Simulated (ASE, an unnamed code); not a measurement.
# A ladder of settings on GeNCa3/GeOCa3 superlattice along [110] (50 atoms), part 3 of 3

One fixed geometry of GeNCa3/GeOCa3 superlattice along [110] (50 atoms) is solved on a ladder of settings. A setting counts as converged where the r.m.s. difference of forces stays under 1 % of the r.m.s. force.

unnamed code; Kohn-Sham DFT, PBE, PAW (set soft_2), plane waves.

The cell: 10 Ge, 4 N, 30 Ca and 6 O. The cell is under 6 Å thick along one periodic direction. The host structure and its lattice constant were typed by rule, without a check against the phase diagram.

So far. Step 7 (Accuracy high): Forces differ from the reference by 0.03 meV/Å r.m.s., 0.018 % of their size, well within a tolerance of 1 %. Step 8 (RPW86 exchange with PBE correlation+rVV10): Forces differ from the reference by 11 meV/Å r.m.s., 6.6 % of their size; the pressure by -0.021 GPa.

## 10. The reference in detail

With the settings judged, the reference run is read for its physics.

Length of the force by element:

| element | coordination | atoms | mean length of the force (eV/Å) | spread | least | most |
| --- | --- | --- | --- | --- | --- | --- |
| Ca | all | 30 | 0.236 | 0.167 | 0.0357 | 0.767 |
| Ge | all | 10 | 0.205 | 0.128 | 0.0364 | 0.408 |
| N | all | 4 | 0.255 | 0.105 | 0.129 | 0.388 |
| O | all | 6 | 0.311 | 0.0688 | 0.223 | 0.425 |

By region:

| region | atoms | mean length of the force (eV/Å) |
| --- | --- | --- |
| GeNCa3 | 20 | 0.209 |
| GeOCa3 | 30 | 0.262 |

States in the cell by windows of 1 eV, zero at the Fermi level; the larger projections on atomic orbitals stand beside the total:

| from (eV) | to (eV) | total | GeOCa3 | GeNCa3 | Ge p | O p | Ca s | N p |
| --- | --- | --- | --- | --- | --- | --- | --- | --- |
| -18 | -17 | 4.8 | 4.7 | 0.1 | 0.0 | 0.0 | 0.2 | 0.0 |
| -17 | -13 | 0.0 | 0.0 | 0.0 | 0.0 | 0.0 | 0.0 | 0.0 |
| -13 | -12 | 0.2 | 0.0 | 0.2 | 0.0 | 0.0 | 0.0 | 0.0 |
| -12 | -11 | 7.6 | 0.1 | 7.4 | 0.0 | 0.0 | 0.7 | 0.0 |
| -11 | -10 | 0.2 | 0.0 | 0.2 | 0.0 | 0.0 | 0.0 | 0.0 |
| -10 | -8 | 0.0 | 0.0 | 0.0 | 0.0 | 0.0 | 0.0 | 0.0 |
| -8 | -7 | 13.1 | 10.2 | 2.8 | 0.0 | 0.0 | 2.4 | 0.0 |
| -7 | -6 | 6.8 | 1.6 | 5.1 | 0.0 | 0.0 | 0.7 | 0.0 |
| -6 | -5 | 5.3 | 5.0 | 0.0 | 0.1 | 4.4 | 0.5 | 0.0 |
| -5 | -4 | 27.6 | 26.0 | 0.3 | 0.3 | 24.0 | 1.3 | 0.1 |
| -4 | -3 | 3.1 | 2.9 | 0.0 | 0.0 | 2.8 | 0.0 | 0.0 |
| -3 | -2 | 14.2 | 5.1 | 8.2 | 5.0 | 0.2 | 3.0 | 4.6 |
| -2 | -1 | 29.1 | 15.2 | 11.4 | 14.4 | 0.7 | 3.8 | 6.9 |
| -1 | 0 | 36.5 | 11.2 | 20.2 | 21.9 | 0.1 | 1.1 | 7.8 |
| 0 | 1 | 5.6 | 1.4 | 2.9 | 3.1 | 0.0 | 0.7 | 0.3 |
| 1 | 2 | 21.5 | 4.8 | 0.9 | 0.7 | 0.3 | 4.4 | 0.0 |
| 2 | 3 | 47.8 | 6.7 | 3.1 | 1.3 | 0.4 | 6.8 | 0.3 |

Between -26 and -18 eV lie 287 more states.

The stored curve holds about 436 of the 496 electrons; the rest, give or take the few that broadening carries across the Fermi level, lie in deeper levels below its range.

The levels nearest the highest filled one (over half full), pooled over k-points and spins:

| level less the highest filled one (eV) | occupation |
| --- | --- |
| -0.0546 | 1.82 |
| -0.0463 | 1.76 |
| -0.0164 | 1.39 |
| -0.0052 | 1.18 |
| -5.0e-4 | 1.09 |
| 0 | 1.08 |
| 0.0616 | 0.182 |
| 0.0674 | 0.147 |
| 0.0691 | 0.138 |
| 0.0821 | 0.084 |
| 0.242 | 0 |
| 0.392 | 0 |

Planar average of the electrostatic potential energy along the normal, with the Fermi level as zero, after a running mean with a triangular window 4 Å wide at its base:

| height (Å) | potential energy (eV) |
| --- | --- |
| 0.0 | -4.45 |
| 0.9 | -4.18 |
| 1.9 | -4.28 |
| 2.8 | -4.31 |
| 3.9 | -4.30 |
| 4.8 | -4.26 |
| 5.7 | -4.22 |
| 6.7 | -4.42 |
| 7.6 | -4.19 |
| 8.7 | -4.32 |
| 9.5 | -4.36 |
| 10.4 | -4.53 |
| 11.5 | -4.58 |
| 12.4 | -4.70 |
| 13.4 | -5.08 |
| 14.3 | -5.00 |
| 15.2 | -5.20 |
| 16.3 | -5.25 |
| 17.2 | -5.39 |
| 18.2 | -5.29 |
| 19.1 | -5.21 |
| 20.0 | -5.40 |
| 21.0 | -5.29 |
| 21.9 | -5.45 |
| 23.0 | -5.38 |
| 23.9 | -5.35 |
| 24.8 | -5.20 |
| 25.8 | -5.19 |
| 26.7 | -5.37 |
| 27.8 | -5.13 |
| 28.6 | -5.19 |
| 29.5 | -5.08 |
| 30.6 | -5.13 |
| 31.5 | -4.83 |
| 32.5 | -4.45 |
| 33.4 | -4.46 |

ELF in the ca plane at fractional y = 0.000, with atoms of Ge and N and Ca and O within 0.2 Å of it. It is the smooth field of the valence electrons, not physical close to the nuclei.

Ten even steps from '0' (0.03) to '9' (0.85), each cell a mean:
```
01476128999821675200358514999961276410146731
24676104898401576433467401589720267533357730
56774101232101467655676310122100257765678630
77642234555432246777763224555543135777776411
65421268999862114566531137999985112456653102
43100279747973001344310048965896200233321004
32100279616973001344310048942896100123310004
54210279989962013555420148988985101345542003
76531257788742135677652125788764124677775311
67763112222211367666775211222221247776777620
45675102565101576544577400366410267644467730
13576117999711675311368402899950276420246731
01476129999921674100258515999971276300036731
```
Columns run along c (16.0 Å, from fractional 0.00 to 0.48 of the cell), rows up along a (4.7 Å). Atoms in or near the plane, at fractional coordinates: N at (0.10, 0.50), Ca at (0.10, 0.00), Ge at (0.20, 0.00), N at (0.30, 0.50), Ca at (0.30, 0.00), Ge at (0.40, 0.00).

Valence density in the ca plane at fractional y = 0.000, with atoms of Ge and N and Ca and O within 0.2 Å of it. It is the smooth field of the valence electrons, not physical close to the nuclei.

Values in e/Å³, 7 rows by 16 columns, each cell a mean:
```
 6  0  1  4  0  0  6  2  0  1  3  0  0  7  1  0
 0  0  0  0  0  0  0  0  0  0  0  0  0  0  0  0
 0  0  0  2  0  0  0  0  0  1  1  0  0  0  0  0
 0  0  1  3  0  0  0  0  0  1  3  0  0  0  0  0
 0  0  0  1  0  0  0  0  0  0  1  0  0  0  0  0
 0  0  0  1  0  0  1  0  0  0  1  0  0  1  0  0
11  0  1  5  1  0 13  4  0  2  4  0  0 16  1  0
```
Columns run along c (16.0 Å, from fractional 0.00 to 0.48 of the cell), rows up along a (4.7 Å). Atoms in or near the plane, at fractional coordinates: N at (0.10, 0.50), Ca at (0.10, 0.00), Ge at (0.20, 0.00), N at (0.30, 0.50), Ca at (0.30, 0.00), Ge at (0.40, 0.00).

Within 0.4 eV of the Fermi level the largest share is Ge p (87 % of the projected weight).

## 11. Distances and neighbours

These statistics describe the geometry on which the runs were made.

Density 3.26 g/cm³, 21.23 Å³ an atom.

Pair distribution functions g(r), in bins of 0.2 Å:

| r (Å) | total | Ca-Ca | Ca-Ge | Ca-O | Ca-N | Ge-Ge | Ge-O |
| --- | --- | --- | --- | --- | --- | --- | --- |
| 2.30 | 3.33 | 0.00 | 0.00 | 13.50 | 14.40 | 0.00 | 0.00 |
| 2.50 | 0.29 | 0.00 | 0.00 | 1.59 | 0.60 | 0.00 | 0.00 |
| 2.70 | 0.00 | 0.00 | 0.00 | 0.00 | 0.00 | 0.00 | 0.00 |
| 2.90 | 0.00 | 0.00 | 0.00 | 0.00 | 0.00 | 0.00 | 0.00 |
| 3.10 | 0.00 | 0.00 | 0.00 | 0.00 | 0.00 | 0.00 | 0.00 |
| 3.30 | 6.98 | 9.62 | 14.59 | 0.00 | 0.00 | 0.00 | 0.00 |
| 3.50 | 0.26 | 0.40 | 0.48 | 0.00 | 0.00 | 0.00 | 0.00 |
| 3.70 | 0.00 | 0.00 | 0.00 | 0.00 | 0.00 | 0.00 | 0.00 |
| 3.90 | 0.00 | 0.00 | 0.00 | 0.00 | 0.00 | 0.00 | 0.00 |
| 4.10 | 1.61 | 0.00 | 0.00 | 0.00 | 0.00 | 0.00 | 20.15 |
| 4.30 | 0.00 | 0.00 | 0.00 | 0.00 | 0.00 | 0.00 | 0.00 |
| 4.50 | 0.00 | 0.00 | 0.00 | 0.00 | 0.00 | 0.00 | 0.00 |
| 4.70 | 2.23 | 3.69 | 0.00 | 0.00 | 0.00 | 11.28 | 0.00 |
| 4.90 | 0.03 | 0.08 | 0.00 | 0.00 | 0.00 | 0.00 | 0.00 |
| 5.10 | 0.00 | 0.00 | 0.00 | 0.00 | 0.00 | 0.00 | 0.00 |
| 5.30 | 2.90 | 0.00 | 0.00 | 12.08 | 12.00 | 0.00 | 0.00 |
| 5.50 | 0.00 | 0.00 | 0.00 | 0.00 | 0.00 | 0.00 | 0.00 |
| 5.70 | 2.60 | 3.63 | 5.35 | 0.00 | 0.00 | 0.00 | 0.00 |
| 5.90 | 2.22 | 3.06 | 4.68 | 0.00 | 0.00 | 0.00 | 0.00 |
| 6.10 | 0.00 | 0.00 | 0.00 | 0.00 | 0.00 | 0.00 | 0.00 |
| 6.30 | 0.00 | 0.00 | 0.00 | 0.00 | 0.00 | 0.00 | 0.00 |
| 6.50 | 0.00 | 0.00 | 0.00 | 0.00 | 0.00 | 0.00 | 0.00 |
| 6.70 | 2.26 | 3.77 | 0.00 | 0.00 | 0.00 | 11.30 | 0.00 |
| 6.90 | 0.00 | 0.00 | 0.00 | 0.00 | 0.00 | 0.00 | 0.00 |
| 7.10 | 2.01 | 0.00 | 0.00 | 8.39 | 8.36 | 0.00 | 0.00 |
| 7.30 | 0.01 | 0.02 | 0.03 | 0.00 | 0.00 | 0.00 | 0.00 |
| 7.50 | 2.88 | 4.00 | 6.00 | 0.00 | 0.00 | 0.00 | 0.00 |
| 7.70 | 0.03 | 0.00 | 0.00 | 0.00 | 0.00 | 0.00 | 0.58 |

Bonds by pair of elements; cutoffs follow the first minimum of g(r), held within bounds set by covalent radii, and pairs that aren't listed don't count as bonded:

| pair A-B | cutoff (Å) | bonds | mean length (Å) | spread (Å) | shortest (Å) | B about A | A about B |
| --- | --- | --- | --- | --- | --- | --- | --- |
| Ca-Ge | 3.77 | 120 | 3.35 | 0.031 | 3.27 | 4 | 12 |
| Ca-O | 2.83 | 36 | 2.37 | 0.028 | 2.30 | 1.2 | 6 |
| Ca-N | 2.89 | 24 | 2.37 | 0.016 | 2.34 | 0.8 | 6 |

How many atoms have how many bonded neighbours:

| element | mean | 6 | 12 |
| --- | --- | --- | --- |
| Ca | 6 | 30 | 0 |
| Ge | 12 | 0 | 10 |
| N | 6 | 4 | 0 |
| O | 6 | 6 | 0 |

Counting bonds as in the table, all Ca atoms have 6, all Ge atoms have 12, all N atoms have 6 and all O atoms have 6 bonded neighbours.

Local excerpt of 8 atoms (numbers count through the whole input) about Ca39, picked at random; x, y, z are measured from there.

| atom | x | y | z | distance (Å) | bonds | Fx | Fy | Fz (eV/Å) |
| --- | --- | --- | --- | --- | --- | --- | --- | --- |
| Ca39 | 0.00 | 0.00 | 0.00 | 0.00 | 6 | 0.026 | 0.011 | 0.022 |
| O37 | 0.02 | 1.66 | 1.69 | 2.37 | 6 | -0.030 | 0.027 | -0.219 |
| O32 | 0.05 | -1.67 | -1.69 | 2.38 | 6 | -0.248 | 0.008 | 0.115 |
| Ge41 | -2.32 | -1.66 | 1.68 | 3.31 | 12 | -0.054 | -0.063 | -0.110 |
| Ge36 | -2.34 | 1.68 | -1.66 | 3.33 | 12 | -0.014 | -0.031 | -0.014 |
| Ca38 | -2.36 | 1.65 | 1.69 | 3.34 | 6 | 0.043 | 0.008 | 0.122 |
| Ca40 | -0.01 | 3.34 | 0.02 | 3.34 | 6 | 0.075 | 0.028 | -0.041 |
| Ca40 | -0.01 | -3.34 | 0.02 | 3.34 | 6 | 0.075 | 0.028 | -0.041 |

The column of bonds counts only the pairs Ca-Ge within 3.77 Å, Ca-O within 2.83 Å, Ca-N within 2.89 Å; other neighbours, such as metal atoms beside each other in a compound, aren't counted, and periodic images can show an atom twice.

## 12. Outcome

```yaml
free_energy_per_atom: -2048.8565 eV/atom
density: 3.255 g/cm³
pressure: 1.255 GPa
r_m_s_force_component: 0.1635 eV/Å
wall_time_of_the_7_dft_runs: 17 min
```

Tightening the reference moves its forces by 0.024 % with a cutoff of 600 eV, 8.7 % with the k-mesh 4×3×2 and 0.018 % with the preset high at the same cutoff, so it isn't converged in k-sampling. Of the other numerical variants, cutoff 250 eV (6.6 %) lies over 1 %. Among the changes of functional, dispersion, potentials or spin set against this reference, rPW86 exchange with PBE correlation+rVV10 moves the forces most, by 11 meV/Å r.m.s. (6.6 %).

In the run with spin polarised: the cell holds a total moment of 1.05 μB. In the reference run: 12 levels are partly filled, by over 2 % (on the run's k-points): no clear gap opens at this level. Levels of broken or missing bonds inside a gap of the host would look the same. Counting bonds as in the table, all Ca atoms have 6, all Ge atoms have 12, all N atoms have 6 and all O atoms have 6 bonded neighbours.

Caveats: In the spin-polarised runs the search for a state of lower energy was switched off. The geometry was built by rule, was displaced at random and isn't relaxed at this level: its force components are 0.16 eV/Å r.m.s.

Wall times in the study that this comes from, which may hold more runs than are used here (Ca15Ge5N2O3, 50 atoms), on shared hosts:

| program | run | level | k-mesh | cutoff | hardware | runs | wall time |
| --- | --- | --- | --- | --- | --- | --- | --- |
| ASE | building the cell | – | – | – | 1 thread of Intel Xeon at 2.80GHz (Skylake/Cascade Lake) | 1 | 1.3 s |
| unnamed code | SCF and DOS | PBE | 3×2×1 | 420 eV | 4 threads of Arm Neoverse V2 | 2 | 93 s to 1.9 min each |
| unnamed code | SCF and DOS (altered settings) | PBE | 3×2×1 | 250 eV | 4 threads of Arm Neoverse V2 | 1 | 52 s |
| unnamed code | SCF and DOS | PBE | 4×3×2 | 420 eV | 4 threads of Arm Neoverse V2 | 1 | 4.8 min |
| unnamed code | SCF and DOS | PBE, spin-polarised | 3×2×1 | 420 eV | 4 threads of Arm Neoverse V2 | 1 | 4.3 min |
| unnamed code | SCF and DOS | PBE | 3×2×1 | 600 eV | 4 threads of Arm Neoverse V2 | 1 | 2.2 min |
| unnamed code | SCF and DOS | – | 3×2×1 | 420 eV | 4 threads of Arm Neoverse V2 | 1 | 1.8 min |

[Logs are printed without paths, hosts, clocks, repeated set-up lines and the standing remarks that a program may print on its own settings, such as how far it seeks lower states.]

[Hosts, paths, dates, database ids (printed as entryN), source tags and the programs' standing remarks are cut or masked in the printed files.]
